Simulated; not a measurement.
# ZnCdS2: hot electrons and the phonons, part 4 of 4

Wanted: frequencies and pressure of ZnCdS2 with hot electrons and cold ions. The cell was relaxed beforehand at this level; its volume lies 8.6 % under that of the starting entry.

DFT LDA, scalar-relativistic, plane waves, PAW.

So far, highest frequency (cm⁻¹): step 11 (dispersion with thermal carriers, carrier screening no) 348; step 12 (with carrier screening) 347. The relaxed cell has a = 3.886, c = 6.457 Å (conventional setting).

## (13) Phonons, smearing width 0.9 eV, width 0.9 eV

A run of this session that gave no result, listed at the end.

Input file input.yaml:

```yaml
crystal:
  lattice:
    - [3.8856990282, 0.0, 0.0]
    - [-1.9428495141, 3.3651140699, 0.0]
    - [0.0, 0.0, 6.4568597467]
  atoms:
    - { symbol: Zn, position: [0.0, 0.0, 0.9991034575] }
    - { symbol: Cd, position: [0.3333333333, 0.6666666667, 0.5076963914] }
    - { symbol: S, position: [0.3333333333, 0.6666666667, 0.8917326527] }
    - { symbol: S, position: [0.0, 0.0, 0.3534674984] }
kpoints:
  mp_grid: { grid: [12, 12, 6] }
hamiltonian:
  xc: lda
scf:
  occupations: { method: fermi_dirac, width: 0.9 }
  n_extra_bands: 10
output:
  eigenvalues: true
phonons:
  method: dfpt
```

Command:

```console
dft run input.yaml --threads 4 --pin off --max-ram 8192MiB --backend cpu --events-out ev --progress --plain --runs-dir out
```

Numbers of over 12 decimals in the logs are rounded to 6 here.

The log of the run:

```text
scf.n_extra_bands = 10 over 22 filled bands (N_el = 44.0): the run solves 32 bands
Engine: dft, x86_64-unknown-linux-gnu
Pseudopotentials: kind: paw
Pseudopotential: Zn, paw, valence charge 12, recommended cutoff 420 eV (normal), Zn.paw
Pseudopotential: Cd, paw, valence charge 20, recommended cutoff 420 eV (normal), Cd.paw
Pseudopotential: S, paw, valence charge 6, recommended cutoff 420 eV (normal), S.paw
Functional definition: SPW92
  exchange = slater_x
  correlation = pw_c
Crystal: 4 atoms, lattice volume = 84.429 Å³
Basis set: ecut = 420 eV, 1677 PW (Γ), exchange–correlation on 54×54×90 points (8 copies of the dense FFT grid, shifted against one another)
Bands: 32, of which v1, the nominal top of the filled ones, is band 22 counted from 1 (21 counted from 0)
Symmetry: 6 space group operations
k-points: 242 of 864 (irreducible under 2 space group operations, time reversal used)
Non-local potential: Zn, projectors of the file, l = 0: 2, l = 1: 2, l = 2: 3, l = 3: 1
Non-local potential: Cd, projectors of the file, l = 0: 3, l = 1: 2, l = 2: 2, l = 3: 1
Non-local potential: S, projectors of the file, l = 0: 2, l = 1: 2, l = 2: 2
PAW form: soft (Blöchl's): semilocal exchange-correlation on the pseudo side does not see the compensation charge
PAW frozen core: Zn, regenerated for the run's functional, and the local potential with it (the file was generated under x = pbe(κ = 0.804, μ = 0.219515), c = pbe(β = 0.066725))
PAW frozen core: Cd, regenerated for the run's functional, and the local potential with it (the file was generated under x = pbe(κ = 0.804, μ = 0.219515), c = pbe(β = 0.066725))
PAW frozen core: S, regenerated for the run's functional, and the local potential with it (the file was generated under x = pbe(κ = 0.804, μ = 0.219515), c = pbe(β = 0.066725))
PAW one-centre angular grid: Zn, 590 points (default); XC on 64 Gauss nodes
PAW one-centre angular grid: Cd, 590 points (default); XC on 64 Gauss nodes
PAW one-centre angular grid: S, 110 points (default); XC on 64 Gauss nodes
Initial density: superposition of atomic densities (neutral atoms: chi_scale 0, normalization atom), corrected by the library's trained network
Initial wavefunctions: pseudopotential atomic-orbital guess
Functional: x = slater, c = lda
SCF iter   1: F=—  HF=-13106.651998 eV  |F-HF|=—  |Δ(HF+E_count)|=         —  Δρ=1.21e-2  dr2=1.71e-1  ethr=1.77e-3  ⟨swp⟩=5.5  Hψ=31656  notcnv=0
preconditioner: auto → LDOS  [metal: Δε(μ)=0.476 eV  Ē_g=13.172 eV  σ=0.900 eV  W_gap=0.13  n_scr=22 (ndim 8)  ℏωp=24.2 eV  f_vac=0.062  D(μ)=0.74/eV (n_scr^D=2)  β→1.0]
SCF iter   2: F=—  HF=-13106.625032 eV  |F-HF|=—  |Δ(HF+E_count)|=   2.70e-2  Δρ=9.60e-3  dr2=5.88e-2  ethr=3.89e-4  ⟨swp⟩=2.0  Hψ=13663  notcnv=0
SCF iter   3: F=—  HF=-13106.606883 eV  |F-HF|=—  |Δ(HF+E_count)|=   1.81e-2  Δρ=4.99e-3  dr2=1.38e-2  ethr=1.34e-4  ⟨swp⟩=2.0  Hψ=12846  notcnv=0
SCF iter   4: F=—  HF=-13106.601234 eV  |F-HF|=—  |Δ(HF+E_count)|=   5.65e-3  Δρ=9.53e-4  dr2=6.53e-4  ethr=3.14e-5  ⟨swp⟩=2.8  Hψ=14299  notcnv=0
SCF iter   5: F=—  HF=-13106.601034 eV  |F-HF|=—  |Δ(HF+E_count)|=   1.99e-4  Δρ=2.43e-4  dr2=3.46e-5  ethr=1.48e-6  ⟨swp⟩=2.6  Hψ=14211  notcnv=0
SCF iter   6: F=—  HF=-13106.601019 eV  |F-HF|=—  |Δ(HF+E_count)|=   1.50e-5  Δρ=4.11e-5  dr2=1.67e-6  ethr=7.87e-8  ⟨swp⟩=2.0  Hψ=9034  notcnv=0
SCF iter   7: F=—  HF=-13106.601035 eV  |F-HF|=—  |Δ(HF+E_count)|=   1.58e-5  Δρ=1.26e-5  dr2=2.78e-7  ethr=3.79e-9  ⟨swp⟩=2.9  Hψ=14316  notcnv=0
SCF iter   8: F=—  HF=-13106.601035 eV  |F-HF|=—  |Δ(HF+E_count)|=   4.51e-8  Δρ=3.04e-6  dr2=8.36e-9  ethr=6.31e-10  ⟨swp⟩=2.1  Hψ=11401  notcnv=0
SCF iter   9: F=—  HF=-13106.601035 eV  |F-HF|=—  |Δ(HF+E_count)|=   1.98e-9  Δρ=7.76e-7  dr2=3.89e-10  ethr=1.90e-11  ⟨swp⟩=2.8  Hψ=14508  notcnv=0
SCF iter  10: F=-13106.601035 eV  HF=-13106.601035 eV  |F-HF|=7.28e-12  |Δ(HF+E_count)|=  1.64e-11  Δρ=1.08e-7  dr2=9.55e-12  ethr=1.00e-12  ⟨swp⟩=4.1  Hψ=38966  notcnv=0
WARN: the bands leave out some 2.744e-5 electrons a cell, over the threshold 1e-5 (by scf.eigensolver.empty_state_threshold): the first level above them, at 17.6528 eV, would hold 6.039e-5 of 2 at k-index 1, k = (0.0000, 0.0000, 0.1667) — raise scf.n_extra_bands (try 42 bands in all)
SCF 1 converged in 10 iterations: F = -13106.601035 eV  dr2 = 9.55e-12
[...]
Step failed. What follows is not a result of the run: it is the report of the last solve that finished, which converged after 10 SCF iterations.
Free energy (F): -13106.601035 eV
Harris-Foulkes:  -13106.601035 eV  (|F-HF|=7.28e-12)
Internal energy: -13104.221972 eV  (E = F + TS)
E sigma→0 (E₀):  -13105.411504 eV
Entropy (-TS):   -2.379063 eV (-594.766 meV/atom)
Fermi energy:    8.285708 eV
--- Per-component energies (eV) ---
  E_band       = -491.965526
  E_kinetic    = 853.428499
  E_local      = -6038.855093  (includes V_loc(G=0)·N_el)
  E_nonlocal   = 716.054651
  E_hartree    = 2688.611323
  E_xc         = -504.255638
  E_vxc        = -451.292281  (∫ρ·V_xc dr)
  E_paw        = -6840.235974  (= ΣΔE_a)
  E_vpaw       = -948.523540  (= ΣTr[D̂ρ^β])
  E_aug_tail   = -0.000347  (compensation charges beyond the density's cutoff)
  E_ewald      = -3981.599498
  E_core_change = 2.630105  (= ΣΔE_core)
  E_smearing   = -2.379063  (= −TS)
  E_closure    = -0.000000  (closes the sum)
  Σ components = -13106.601035   (vs F -13106.601035, Δ=0.00e0)
--- Band table (eV; the first three rows and the last of 242) ---
  k-point 0: bands = [... 18 lower, 5.8511, 6.6209, 6.8568, 6.8568, 8.2688, 9.7917, 13.0188, 13.0188, ... 6 higher]
  k-point 1: bands = [... 18 lower, 5.9007, 6.0224, 6.7963, 6.7963, 8.7916, 9.8393, 12.8410, 13.0511, ... 6 higher]
  k-point 2: bands = [... 18 lower, 6.0268, 6.0268, 6.6486, 6.6486, 9.4673, 10.0275, 12.4230, 13.1440, ... 6 higher]
  k-point 241: bands = [... 18 lower, 4.1128, 4.5840, 5.2099, 5.4086, 10.7359, 11.2836, 12.5317, 12.9341, ... 6 higher]
End of that report.
Error: the smearing window of the DFPT response is not contained in the computed bands: every one of the 32 bands at (channel 0, k = (0, 0, 0); k in fractional coordinates), the highest at 16.7347 eV, sits below the window's edge ε_F + 10σ = 17.2857 eV — raise `scf.n_extra_bands` so the smearing tail is resolved (the edge, from the smearing's own ε_F + 10σ on, is sized on the computed levels, and can lie further out once there are more). An automatic count can also stay short for want of memory
```

Wall time 9.3 s (4 threads of Intel Xeon 6975P-C (Granite Rapids), shared host); peak memory 0.82 GiB.

The run ended with an error after its SCF cycle had converged; no result of it is taken.

## (14) Results

| Quantity | Value |
| --- | --- |
| Fermi-Dirac width x as an electron temperature (eV), first and last | 0.05 and 0.9 |
| electron temperature (K), first and last | 580 and 10444 |
| pressure change (GPa), first and last | 0.001 and 2.109 |
| gap between the band sets (eV), first and last | 1.298 and 1.412 |
| Fermi level - valence top (eV), first and last | 0.6974 and 1.429 |
| largest force component (eV/Å), first and last | 8.00e-4 and 0.2079 |

In words: At the last point the carriers raise the mean pressure on the clamped cell by 2.1 GPa. Frequencies are ranked by size, not followed by pattern, so where modes cross a single mode can soften far more than these figures show. Members whose phonon run failed have blanks; those runs are listed at the end. In the members of the series only the zone centre was solved for the phonons. The ions stay cold while the electrons are hot. Spin–orbit coupling is left out, which can shift and split bands of the heavier elements.

[Launcher and loader lines and one remark on files are left out of these logs.]

[Logs are printed without paths, hosts, clocks, repeated set-up lines and the standing remarks that a program may print on its own settings, such as how far it seeks lower states.]

[Hosts, paths, dates, database ids (printed as entryN), source tags and the programs' standing remarks are cut or masked in the printed files.]
